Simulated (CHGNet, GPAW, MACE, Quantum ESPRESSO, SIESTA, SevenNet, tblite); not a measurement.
# Which run comes nearest? Pmmn (COD entry) TiNCl, displaced supercell (72 atoms)

The cell holds 72 atoms: 24 Ti, 24 N and 24 Cl. Its edges and angles: a = 13.553 Å, b = 12.283 Å, c = 7.803 Å, α = 90.0°, β = 90.0°, γ = 90.0°. It derives from TiNCl (Pmmn (measured, COD)), repeated 4×3×1. Pmmn (COD entry) TiNCl (cell 3.258, 3.937, 7.803, 90, 90, 90), 4 x 3 x 1 conventional cells, biaxial (x, y) strain +4 %; every coordinate displaced by a Gaussian of 0.03 Å. Then every atom was moved at random, 0.05 Å r.m.s. a Cartesian component.

Geometry: as built.

The reference, a calculation:

* method: Kohn-Sham DFT, PBE, SSSP efficiency 1.3.0 pseudopotentials, plane waves (Quantum ESPRESSO 7.5); sssp-pbe-1.3.0-efficiency, cutoffs 60/480 Ry, Γ point
* r.m.s. force component: 0.8322 eV/Å
* longest force: 3.915 eV/Å
* pressure: -5.806 GPa
* gap (highest filled to lowest empty level): 0.6394 eV
* time: 19 min on 1 thread of Arm Neoverse V2, shared host
* CPU time: 19 min

**Question.** The same geometry is run in other programs. How far does each lie from the reference?
- QE PBE, sssp-1.3.0-efficiency, 35/280 Ry (Quantum ESPRESSO 7.5; 2 MPI ranks)
- SIESTA PBE, DZP, shift 0.01 Ry, mesh 200 Ry (SIESTA 5.4.2; 2 MPI ranks)
- CHGNet r2SCAN potential (CHGNet r2SCAN; 1 thread)
- MACE MPA-0 medium potential (MACE MPA-0 medium; 1 thread)
- SIESTA PBE, DZP, shift 0.01 Ry, mesh 500 Ry (SIESTA 5.4.2; 2 MPI ranks)
- GPAW PBE, LCAO dzp, h 0.18 Å (GPAW 26.7.0; 1 thread)
- SevenNet l3i5 potential (SevenNet l3i5; 1 thread)
- tblite GFN1-xTB (tblite 0.8.0; 1 thread)
- GPAW PBE, LCAO szp(dzp), h 0.18 Å (GPAW 26.7.0; 1 thread)
- SIESTA PBE, DZ, shift 0.01 Ry, mesh 500 Ry (SIESTA 5.4.2; 2 MPI ranks)

Differences are against the plane-wave reference, forces as r.m.s. over components; share is that over the reference's r.m.s. force, slope the least-squares factor from reference forces to these. Total energies of different programs have different zeros and aren't compared.

```
                                                run  Δ force, r.m.s. (meV/Å)  share (%)  slope  Δ pressure (GPa)  Δ gap (eV)  cores  CPU time  memory (GiB)
                                          reference                        -          -      -                 -           -      1    19 min           4.0
  QE PBE, sssp-1.3.0-efficiency, 35/280 Ry (coarse)                     4.91      0.590  0.999            -0.771      -0.002      2    10 min           1.9
        SIESTA PBE, DZP, shift 0.01 Ry, mesh 200 Ry                     56.5       6.78  0.987             -1.04      -0.120      2         -             -
                            CHGNet r2SCAN potential                      432       51.9  0.515            0.0048           -      1         -             -
                        MACE MPA-0 medium potential                      175       21.0  0.831             0.713           -      1         -             -
        SIESTA PBE, DZP, shift 0.01 Ry, mesh 500 Ry                     55.9       6.72  0.986             -1.05      -0.120      2         -             -
                       GPAW PBE, LCAO dzp, h 0.18 Å                      115       13.9  0.999                 -      -0.051      1         -             -
                            SevenNet l3i5 potential                      174       20.9  0.829             0.399           -      1         -             -
                                    tblite GFN1-xTB                      428       51.4  0.571             -4.59           -      1         -             -
         GPAW PBE, LCAO szp(dzp), h 0.18 Å (coarse)                      140       16.9  1.021                 -      -0.141      1         -             -
SIESTA PBE, DZ, shift 0.01 Ry, mesh 500 Ry (coarse)                      162       19.4  1.123             -2.60      -0.116      2         -             -
```

Rows marked coarse were listed beforehand as settings not expected to be converged; some can still land near the reference.

CPU time is summed over cores on a shared host, where runs went side by side, so it is rough. Memory under MPI is the largest rank's times the ranks.

The PBE runs in local orbitals, coarse settings apart, differ by 6.7 % (SIESTA PBE, DZP, shift 0.01 Ry, mesh 500 Ry) to 14 % (GPAW PBE, LCAO dzp, h 0.18 Å); basis, grid and potentials can all enter. Tight binding differs by 51 % (tblite GFN1-xTB); it is another model, with fitted parameters of its own, and the xTB methods hold dispersion. Machine-learned potentials differ by 21 % (SevenNet l3i5 potential) to 52 % (CHGNet r2SCAN potential); they were trained on other programs' data, some at another functional. Among those trained on PBE data the slope goes as low as 0.83, which softening far from their training structures can give, though the reference's k-sampling is untested too. Runs with settings chosen to be coarse differ by 0.59 % (QE PBE, sssp-1.3.0-efficiency, 35/280 Ry) to 19 % (SIESTA PBE, DZ, shift 0.01 Ry, mesh 500 Ry), their programs' other errors included. Periodic xTB results under one method name differ between programs and library versions. Machine-learned potentials mimic data converged in k, so the reference's own k-point error enters their differences. The runs have no spin polarisation, so any moments at edges, vacancies or dangling bonds can't form. The electronic-structure runs sample only Γ, in a cell whose shortest periodic width is 8 Å.

[Logs are printed without paths, hosts, clocks, repeated set-up lines and the standing remarks that a program may print on its own settings, such as how far it seeks lower states.]

[Hosts, paths, dates, database ids (printed as entryN), source tags and the programs' standing remarks are cut or masked in the printed files.]
